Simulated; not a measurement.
# Collinear magnetic orders of hypothetical ScV

A self-consistent run ends on one state, which hangs on the start. Several orders of hypothetical ScV are therefore started and their energies compared.

Calculated with an electronic-structure code; PBEsol; plane-wave spin-polarised DFT, collinear, default PAW files, relaxation of atoms and cell.

## 1. Set-up

The structure is orthorhombic, space group Cmcm (No. 63). Conventional cell: a = 4.095 Å, b = 10.328 Å, c = 3.809 Å, α = 90.00°, β = 90.00°, γ = 90.00°. Nearest to Sc lie 7 V at 2.88 to 3.14 Å. Nearest to V lie 2 V at 2.20 Å and 7 Sc at 2.88 to 3.14 Å. invented: YCo (Cmcm) with Sc for Y, V for Co. Farther neighbours are not listed.

## 2. Coarse relaxation

Lattice and positions are set free, within the symmetry that the program keeps.

Contents of input.yaml:

```yaml
crystal:
  lattice:
    - [2.047306, -5.164249, 0.0]
    - [2.047306, 5.164249, 0.0]
    - [0.0, 0.0, 3.808953]
  atoms:
    - { symbol: Sc, position: [0.14277756, 0.85722244, 0.25] }
    - { symbol: Sc, position: [0.85722244, 0.14277756, 0.75] }
    - { symbol: V, position: [0.44679314, 0.55320686, 0.25], spin: 1.5 }
    - { symbol: V, position: [0.55320686, 0.44679314, 0.75], spin: 1.5 }
magnetization:
  spin_polarized: true
kpoints:
  mp_grid: { grid: [6, 6, 6] }
hamiltonian:
  xc: pbesol
scf:
  occupations: { method: fermi_dirac, width: 0.1 }
  lower_state_search: "off"
relax:
  adjacent_minimum: "off"
  f_tol: 0.05
  max_steps: 40
  cell: { stress_tol: 0.5 }
```

The run is started by

```console
> dft run input.yaml --threads 2 --pin off --max-ram 5120MiB --backend cpu --events-out ev --progress --plain --runs-dir out
```

Numbers of over 12 decimals in the logs are rounded to 6 here.

What it wrote:

```text
Engine: dft, aarch64-unknown-linux-gnu
Pseudopotentials: kind: paw
Pseudopotential: Sc, paw, valence charge 11, recommended cutoff 420 eV (normal), Sc.paw
Pseudopotential: V, paw, valence charge 13, recommended cutoff 420 eV (normal), V.paw
Functional definition: PBEsol
  exchange = pbesol_x
  correlation = pbesol_c
Crystal: 4 atoms, lattice volume = 80.543 Å³
Basis set: ecut = 420 eV, 1595 PW (Γ), exchange–correlation on 80×80×54 points (8 copies of the dense FFT grid, shifted against one another)
Bands: 31, of which v1, the nominal top of the filled ones, is band 24 counted from 1 (23 counted from 0)
Symmetry: 8 space group operations
Space group: Cmcm (ITA 63), of the structure as read, at distance tolerance 4.3e-5 Å
Magnetic group: BNS 63.457 (UNI 555), of the structure as read, at distance tolerance 4.3e-5 Å
k-points: 52 of 216
Non-local potential: Sc, projectors of the file, l = 0: 3, l = 1: 2, l = 2: 3, l = 3: 1
Non-local potential: V, projectors of the file, l = 0: 3, l = 1: 2, l = 2: 3, l = 3: 1
PAW form: soft (Blöchl's): semilocal exchange-correlation on the pseudo side does not see the compensation charge
PAW frozen core: Sc, regenerated for the run's functional, and the local potential with it (the file was generated under x = pbe(κ = 0.804, μ = 0.219515), c = pbe(β = 0.066725))
PAW frozen core: V, regenerated for the run's functional, and the local potential with it (the file was generated under x = pbe(κ = 0.804, μ = 0.219515), c = pbe(β = 0.066725))
PAW one-centre angular grid: Sc, 590 points (default); XC on 64 Gauss nodes
PAW one-centre angular grid: V, 590 points (default); XC on 64 Gauss nodes
Initial density: superposition of atomic densities (chi_scale 0.1, normalization cell)
Starting moments: Σ|m| = 3 μB on 2 of 4 sites
Initial wavefunctions: pseudopotential atomic-orbital guess
Functional: x = pbesol(κ = 0.804, μ = 0.123457), c = pbesol(β = 0.046)
SCF iter   1: F=—  HF=-9994.889531 eV  |F-HF|=—  |Δ(HF+E_count)|=         —  Δρ=8.30e-2 (↑3.95e-2 ↓8.30e-2)  dr2=3.06e1  dr2_m=8.65e-1  M=1.801 μB ∫|m|=1.869 μB  β_m=0.30  ethr=3.10e-3  ⟨swp⟩=4.2  Hψ=11392  notcnv=0
preconditioner: auto → Kerker (q_TF=auto, 2.503 Å⁻¹)  [metal: Δε(μ)=0.011 eV  Ē_g=3.339 eV  σ=0.100 eV  W_gap=0.03  n_scr=26 (ndim 8)  ℏωp=16.6 eV  f_vac=0.000  D(μ)=4.75/eV (n_scr^D=40)]
spin=Collinear: Kerker preconditioning applied to the charge; magnetization (m = ρ↑ − ρ↓) channel mixes plain (no charge-response kernel on spin).
SCF iter   2: F=—  HF=-9992.404736 eV  |F-HF|=—  |Δ(HF+E_count)|=    2.48e0  Δρ=4.56e-2 (↑4.56e-2 ↓2.69e-2)  dr2=4.33e0  dr2_m=6.15e-1  M=1.764 μB ∫|m|=1.812 μB  β_m=0.30  ethr=3.10e-3  ⟨swp⟩=3.6  Hψ=7551  notcnv=0
SCF iter   3: F=—  HF=-9991.829423 eV  |F-HF|=—  |Δ(HF+E_count)|=   5.75e-1  Δρ=2.93e-2 (↑2.93e-2 ↓2.15e-2)  dr2=2.18e0  dr2_m=3.29e-1  M=1.735 μB ∫|m|=1.780 μB  β_m=0.30  ethr=3.10e-3  ⟨swp⟩=2.2  Hψ=4835  notcnv=0
SCF iter   4: F=—  HF=-9991.424616 eV  |F-HF|=—  |Δ(HF+E_count)|=   4.05e-1  Δρ=1.82e-2 (↑1.82e-2 ↓1.51e-2)  dr2=1.66e-1  dr2_m=1.75e-1  M=1.718 μB ∫|m|=1.761 μB  β_m=0.30  ethr=3.10e-3  ⟨swp⟩=3.1  Hψ=5852  notcnv=0
SCF iter   5: F=—  HF=-9991.439822 eV  |F-HF|=—  |Δ(HF+E_count)|=   1.52e-2  Δρ=1.64e-2 (↑8.30e-3 ↓1.64e-2)  dr2=2.70e-1  dr2_m=1.02e-1  M=1.683 μB ∫|m|=1.718 μB  β_m=0.30  ethr=3.45e-4  ⟨swp⟩=2.7  Hψ=5978  notcnv=0
SCF iter   6: F=—  HF=-9991.433862 eV  |F-HF|=—  |Δ(HF+E_count)|=   5.96e-3  Δρ=1.22e-2 (↑1.22e-2 ↓8.96e-3)  dr2=3.56e-2  dr2_m=8.06e-2  M=1.598 μB ∫|m|=1.632 μB  β_m=0.30  ethr=3.45e-4  ⟨swp⟩=2.2  Hψ=4781  notcnv=0
SCF iter   7: F=—  HF=-9991.446421 eV  |F-HF|=—  |Δ(HF+E_count)|=   1.26e-2  Δρ=1.09e-2 (↑6.10e-3 ↓1.09e-2)  dr2=7.34e-2  dr2_m=4.95e-2  M=1.560 μB ∫|m|=1.590 μB  β_m=0.30  ethr=7.41e-5  ⟨swp⟩=2.1  Hψ=4885  notcnv=0
[...]
relax step   8: F+E_penalty+E_count = -9992.29508720 eV  Δ(F+E_penalty+E_count) = -2.770e-2 eV  max|allowed force component| = 1.822e-1 eV/Å  Δτ_max = 0.0166 Å  P = +0.703 GPa  Ω = 70.553 Å³  energy of the carried Pulay correction = +1.669e-3 eV  (14 SCF iters, accepted)
relax step  10: F+E_penalty+E_count = -9992.30411361 eV  Δ(F+E_penalty+E_count) = +1.901e-2 eV  max|allowed force component| = 1.277e-1 eV/Å  Δτ_max = 0.0584 Å  P = +0.516 GPa  Ω = 69.406 Å³  energy of the carried Pulay correction = +1.875e-3 eV  (12 SCF iters, dr2 threshold 4.00e-7 eV, rejected (line search))
relax step  12: F+E_penalty+E_count = -9992.35830822 eV  Δ(F+E_penalty+E_count) = -8.324e-3 eV  max|allowed force component| = 5.585e-3 eV/Å  Δτ_max = 0.0296 Å  P = +0.567 GPa  Ω = 69.547 Å³  energy of the carried Pulay correction = +1.850e-3 eV  (11 SCF iters, dr2 threshold 4.00e-7 eV, accepted)
relax step  14: F+E_penalty+E_count = -9992.37705964 eV  Δ(F+E_penalty+E_count) = -1.635e-2 eV  max|allowed force component| = 1.935e-2 eV/Å  Δτ_max = 0.0000 Å  P = +0.607 GPa  Ω = 69.968 Å³  stress off target by 1.36e0 GPa  SCF on the basis re-selected at this cell (its energy is not comparable with the rows above)  (7 SCF iters)
relax step  16: F+E_penalty+E_count = -9992.37981702 eV  Δ(F+E_penalty+E_count) = -5.066e-5 eV  max|allowed force component| = 4.472e-3 eV/Å  Δτ_max = 0.0000 Å  P = +0.140 GPa  Ω = 70.257 Å³  stress off target by 3.25e-1 GPa  SCF on the basis re-selected at this cell (its energy is not comparable with the rows above)  (4 SCF iters)
basis re-selected at this cell: Δ(F+E_penalty+E_count) = -5.066e-5 eV, ΔP = +0.001 GPa vs the last step (what re-selecting the basis moved, of the pressure what is left beyond the Pulay correction that the steps carried, after the strain that the cell walked since its last selection, with what the two solves' SCF thresholds leave and, on support functions, any second-order correction that the steps lacked; it is no m [...]
SCF converged after 4 iterations
Magnetization: -0.0000 μB (24.0000 up, 24.0000 down)
Absolute magnetization: 0.0001 μB (∫|ρ↑−ρ↓|, with the PAW one-centre terms)
Spin contamination: 0.0000 ħ² per cell (⟨S²⟩ above its minimum at these occupations)
Per-site moments (μB) at R_I (Å): [(5.634467468751402e-6, 1.186594), (5.634467468662968e-6, 1.186594), (-2.464328694012002e-5, 1.033221), (-2.4643286940114574e-5, 1.033221)]
Free energy (F): -9992.379817 eV
Harris-Foulkes:  -9992.379817 eV  (|F-HF|=4.58e-10)
Internal energy: -9992.233163 eV  (E = F + TS)
E sigma→0 (E₀):  -9992.306490 eV
Entropy (-TS):   -0.146654 eV (-36.663 meV/atom)
Fermi energy:    13.015660 eV
--- Per-component energies (eV) ---
  E_band       = -632.109949
  E_kinetic    = 1195.412609
  E_local      = -3747.163862  (includes V_loc(G=0)·N_el)
  E_nonlocal   = 83.898512
  E_hartree    = 1525.218795
  E_xc         = -465.300892
  E_vxc        = -586.391858  (∫ρ·V_xc dr)
  E_paw        = -4038.080010  (= ΣΔE_a)
  E_vpaw       = -628.302353  (= ΣTr[D̂ρ^β])
  E_aug_tail   = 0.000545  (compensation charges beyond the density's cutoff)
  E_ewald      = -4546.776268
  E_core_change = 0.557408  (= ΣΔE_core)
  E_smearing   = -0.146654  (= −TS)
  E_closure    = 0.000000  (closes the sum)
  Σ components = -9992.379817   (vs F -9992.379817, Δ=0.00e0)
--- Forces (eV/Å), atoms counted from 1 ---
  atom   1  Sc     0.00000000    -0.00279808     0.00000000
  atom   2  Sc    -0.00000000     0.00279808     0.00000000
  atom   3  V     -0.00000000     0.00447164     0.00000000
  atom   4  V      0.00000000    -0.00447164     0.00000000
  max |Σ_I F_I| component: 1.39e-17 eV/Å
--- Stress (GPa, compression-positive) ---
        0.038563      -0.000000       0.000000
       -0.000000       0.055850       0.000000
        0.000000       0.000000       0.325403
  P = ⅓ Tr σ = 0.1399 GPa (1.399 kbar)
--- Relaxed structure (14 steps of the walk, 12 accepted, 2 SCFs on fresh bases) ---
  F+E_penalty+E_count = -9992.37981702 eV   max|allowed force component| = 4.472e-3 eV/Å   (the final SCF, on the basis selected at the relaxed cell)
  cell:  # Å, volume = 70.2566 Å³
    - [1.443553, -5.522819, 0.0]
    - [1.443553, 5.522819, 0.0]
    - [0.0, 0.0, 4.406194]
  atoms:
    - { symbol: Sc, position: [0.171315, 0.828685, 0.25] }
    - { symbol: Sc, position: [0.828685, 0.171315, 0.750000] }
    - { symbol: V, position: [0.446053, 0.553947, 0.25] }
    - { symbol: V, position: [0.553947, 0.446053, 0.750000] }
```

The job ended after 2.8 min (2 threads of Arm Neoverse V2, shared host; peak memory 0.52 GiB; 5.4 min of CPU time).

Relaxation path:

| step | energy less that of the first step (eV) | largest force component (eV/Å) | pressure (GPa) | volume (Å³) |
| --- | --- | --- | --- | --- |
| 1 | 0.0000 | 0.2515 | -2.65 | 80.54 |
| 2 | -0.0928 | 0.4826 | 2.31 | 74.56 |
| 3 | -0.2284 | 0.3129 | 3.62 | 72.11 |
| 4 | -0.4097 | 0.1526 | 4.18 | 70.29 |
| 5 | -0.6521 | 0.2004 | 1.75 | 70.78 |
| 6 | -0.7803 | 0.1077 | 0.90 | 70.49 |
| 7 | -0.7316 | 0.1907 | -4.48 | 75.27 |
| 8 | -0.8080 | 0.1822 | 0.70 | 70.55 |
| 9 | -0.8360 | 0.4428 | 0.43 | 70.53 |
| 10 | -0.8170 | 0.1277 | 0.52 | 69.41 |
| 11 | -0.8629 | 0.1881 | -0.35 | 70.65 |
| 12 | -0.8712 | 0.0056 | 0.57 | 69.55 |
| 13 | -0.8736 | 0.0179 | 0.14 | 69.97 |
| 14* | -0.8899 | 0.0193 | 0.61 | 69.97 |
| 15 | -0.8926 | 0.0045 | 0.14 | 70.26 |
| 16* | -0.8927 | 0.0045 | 0.14 | 70.26 |

Relaxation steps marked * repeat the geometry before them on a plane-wave basis chosen anew for their cell, so energy and pressure can jump there. Relaxation steps 7, 10 were tried and not accepted.

The run keeps the 8 symmetry operations that it works with, so distortions that break them were not tested.

| cell as run | before | after | change |
| --- | --- | --- | --- |
| a (Å) | 5.555 | 5.708 | +2.8 % |
| b (Å) | 5.555 | 5.708 | +2.8 % |
| c (Å) | 3.809 | 4.406 | +15.7 % |
| γ (°) | 136.75 | 150.70 | +10.2 % |
| volume (Å³/atom) | 20.14 | 17.56 | -12.8 % |

The atoms that moved most (Å, as changes of fractional coordinates times the final cell):

| atom | dx | dy | dz | length |
| --- | --- | --- | --- | --- |
| Sc1 | 0.000 | -0.315 | 0.000 | 0.315 |
| Sc2 | 0.000 | 0.315 | 0.000 | 0.315 |
| V3 | 0.000 | 0.008 | 0.000 | 0.008 |
| V4 | 0.000 | -0.008 | 0.000 | 0.008 |

The relaxation ends with a largest force component of 0.0045 eV/Å and a pressure of 0.14 GPa.

## 3. Relaxing the structure

This relaxation starts from the cell in which the run before ended, with a plane-wave basis chosen for that cell.

input.yaml, the sections that differ from step 2:

```yaml
crystal:
  lattice:
    - [1.44355287, -5.52281878, 0.0]
    - [1.44355287, 5.52281878, 0.0]
    - [0.0, 0.0, 4.40619385]
  atoms:
    - { symbol: Sc, position: [0.17131494, 0.82868506, 0.25] }
    - { symbol: Sc, position: [0.82868506, 0.17131494, 0.75] }
    - { symbol: V, position: [0.4460532, 0.5539468, 0.25], spin: 1.5 }
    - { symbol: V, position: [0.5539468, 0.4460532, 0.75], spin: 1.5 }
kpoints:
  mp_grid: { grid: [12, 12, 8] }
relax:
  adjacent_minimum: "off"
  f_tol: 0.01
  max_steps: 60
  cell: {}
# magnetization, hamiltonian, scf: as in step 2
```

What it wrote:

```text
[...]
Crystal: 4 atoms, lattice volume = 70.257 Å³
Basis set: ecut = 420 eV, 1381 PW (Γ), exchange–correlation on 80×80×60 points (8 copies of the dense FFT grid, shifted against one another)
Bands: 31, of which v1, the nominal top of the filled ones, is band 24 counted from 1 (23 counted from 0)
Symmetry: 8 space group operations
[...]
k-points: 215 of 1152
[...]
Starting moments: Σ|m| = 3 μB on 2 of 4 sites
[...]
SCF iter   1: F=—  HF=-9992.818083 eV  |F-HF|=—  |Δ(HF+E_count)|=         —  Δρ=5.25e-2 (↑5.25e-2 ↓4.09e-2)  dr2=3.87e0  dr2_m=1.05e0  M=1.453 μB ∫|m|=1.830 μB  β_m=0.30  ethr=3.10e-3  ⟨swp⟩=3.8  Hψ=43381  notcnv=0
[...]
SCF iter  19: F=-9992.378328 eV  HF=-9992.378328 eV  |F-HF|=4.55e-11  |Δ(HF+E_count)|=   4.47e-9  Δρ=3.05e-7 (↑3.03e-7 ↓3.05e-7)  dr2=2.50e-11  dr2_m=4.31e-11  M=-0.000 μB ∫|m|=0.000 μB  ethr=3.01e-12  ⟨swp⟩=1.0  Hψ=38436  notcnv=0
[...]
SCF 1 converged in 19 iterations: F = -9992.378328 eV  dr2 = 2.50e-11
[...]
relax step   1: F+E_penalty+E_count = -9992.37832752 eV  Δ(F+E_penalty+E_count) = +0.000e0 eV  max|allowed force component| = 1.415e-2 eV/Å  Δτ_max = 0.0000 Å  P = +0.161 GPa  Ω = 70.257 Å³  (19 SCF iters, dr2 threshold 1.00e-7 eV, accepted)
[...]
relax step   2: F+E_penalty+E_count = -9992.37864495 eV  Δ(F+E_penalty+E_count) = -3.174e-4 eV  max|allowed force component| = 2.155e-2 eV/Å  Δτ_max = 0.0044 Å  P = -0.049 GPa  Ω = 70.433 Å³  energy of the carried Pulay correction = -3.495e-5 eV  (9 SCF iters, dr2 threshold 4.00e-7 eV, accepted)
[...]
relax step   4: F+E_penalty+E_count = -9992.37882104 eV  Δ(F+E_penalty+E_count) = -1.896e-5 eV  max|allowed force component| = 9.938e-3 eV/Å  Δτ_max = 0.0000 Å  P = +0.008 GPa  Ω = 70.355 Å³  stress off target by 3.49e-2 GPa  SCF on the basis re-selected at this cell (its energy is not comparable with the rows above)  (5 SCF iters)
[...]
SCF converged after 5 iterations
Magnetization: 0.0000 μB (24.0000 up, 24.0000 down)
Absolute magnetization: 0.0000 μB (∫|ρ↑−ρ↓|, with the PAW one-centre terms)
[...]
Per-site moments (μB) at R_I (Å): [(-2.5494918152507645e-6, 1.185441), (-2.5494918153068144e-6, 1.185441), (9.082383037255509e-6, 1.036359), (9.08238303714068e-6, 1.036359)]
Free energy (F): -9992.378821 eV
[...]
Internal energy: -9992.235119 eV  (E = F + TS)
E sigma→0 (E₀):  -9992.306970 eV
Entropy (-TS):   -0.143702 eV (-35.925 meV/atom)
Fermi energy:    13.003482 eV
[...]
--- Forces (eV/Å), atoms counted from 1 ---
  atom   1  Sc     0.00000000    -0.00217140     0.00000000
  atom   2  Sc     0.00000000     0.00217140     0.00000000
  atom   3  V      0.00000000     0.00993803     0.00000000
  atom   4  V      0.00000000    -0.00993803     0.00000000
  max |Σ_I F_I| component: 0.00e0 eV/Å
--- Stress (GPa, compression-positive) ---
        0.009139       0.000000       0.000000
        0.000000      -0.018713       0.000000
        0.000000       0.000000       0.034863
  P = ⅓ Tr σ = 0.0084 GPa (0.084 kbar)
--- Relaxed structure (3 steps of the walk, 3 accepted, 1 SCFs on fresh bases) ---
[...]
cell:  # Å, volume = 70.3546 Å³
    - [1.440541, -5.522564, 0.0]
    - [1.440541, 5.522564, 0.0]
    - [0.0, 0.0, 4.421769]
  atoms:
    - { symbol: Sc, position: [0.171116, 0.828884, 0.250000] }
    - { symbol: Sc, position: [0.828884, 0.171116, 0.750000] }
    - { symbol: V, position: [0.445979, 0.554021, 0.250000] }
    - { symbol: V, position: [0.554021, 0.445979, 0.750000] }
```

The job ended after 1.9 min (2 threads; peak memory 0.89 GiB).

Relaxation path:

| step | energy less that of the first step (eV) | largest force component (eV/Å) | pressure (GPa) | volume (Å³) |
| --- | --- | --- | --- | --- |
| 1 | 0.0000 | 0.0142 | 0.16 | 70.26 |
| 2 | -0.0003 | 0.0215 | -0.05 | 70.43 |
| 3 | -0.0005 | 0.0100 | 0.01 | 70.35 |
| 4* | -0.0005 | 0.0099 | 0.01 | 70.35 |

Relaxation steps marked * repeat the geometry before them on a plane-wave basis chosen anew for their cell, so energy and pressure can jump there.

The run keeps the 8 symmetry operations that it works with, so distortions that break them were not tested.

| conventional cell, symmetrised | before | after | change |
| --- | --- | --- | --- |
| a (Å) | 2.887 | 2.881 | -0.2 % |
| b (Å) | 11.046 | 11.045 | -0.0 % |
| c (Å) | 4.406 | 4.422 | +0.4 % |
| volume (Å³/atom) | 17.56 | 17.59 | +0.1 % |

The relaxed structure:

```cif
data_structure
_symmetry_space_group_name_H-M 'P 1'
_symmetry_Int_Tables_number 1
_cell_length_a 5.7074
_cell_length_b 5.7074
_cell_length_c 4.4218
_cell_angle_alpha 90.000
_cell_angle_beta 90.000
_cell_angle_gamma 150.761
_cell_volume 70.35
loop_
_atom_site_label
_atom_site_type_symbol
_atom_site_fract_x
_atom_site_fract_y
_atom_site_fract_z
_atom_site_occupancy
Sc1 Sc 0.17112 0.82888 0.25000 1
Sc2 Sc 0.82888 0.17112 0.75000 1
V3 V 0.44598 0.55402 0.25000 1
V4 V 0.55402 0.44598 0.75000 1
```

The cell grew by 0.1 % in volume.

[end of part 1 of 2]

[Logs and program files are shortened in this print: banners, set-up blocks, solver, clock and traceback lines can be left out without a mark of their own.]

[Logs are printed without paths, hosts, clocks, repeated set-up lines and the standing remarks that a program may print on its own settings, such as how far it seeks lower states.]

[Hosts, paths, dates, database ids (printed as entryN), source tags and the programs' standing remarks are cut or masked in the printed files.]

[Where a cell is said to come from a database of computed structures, the database is the Materials Project.]
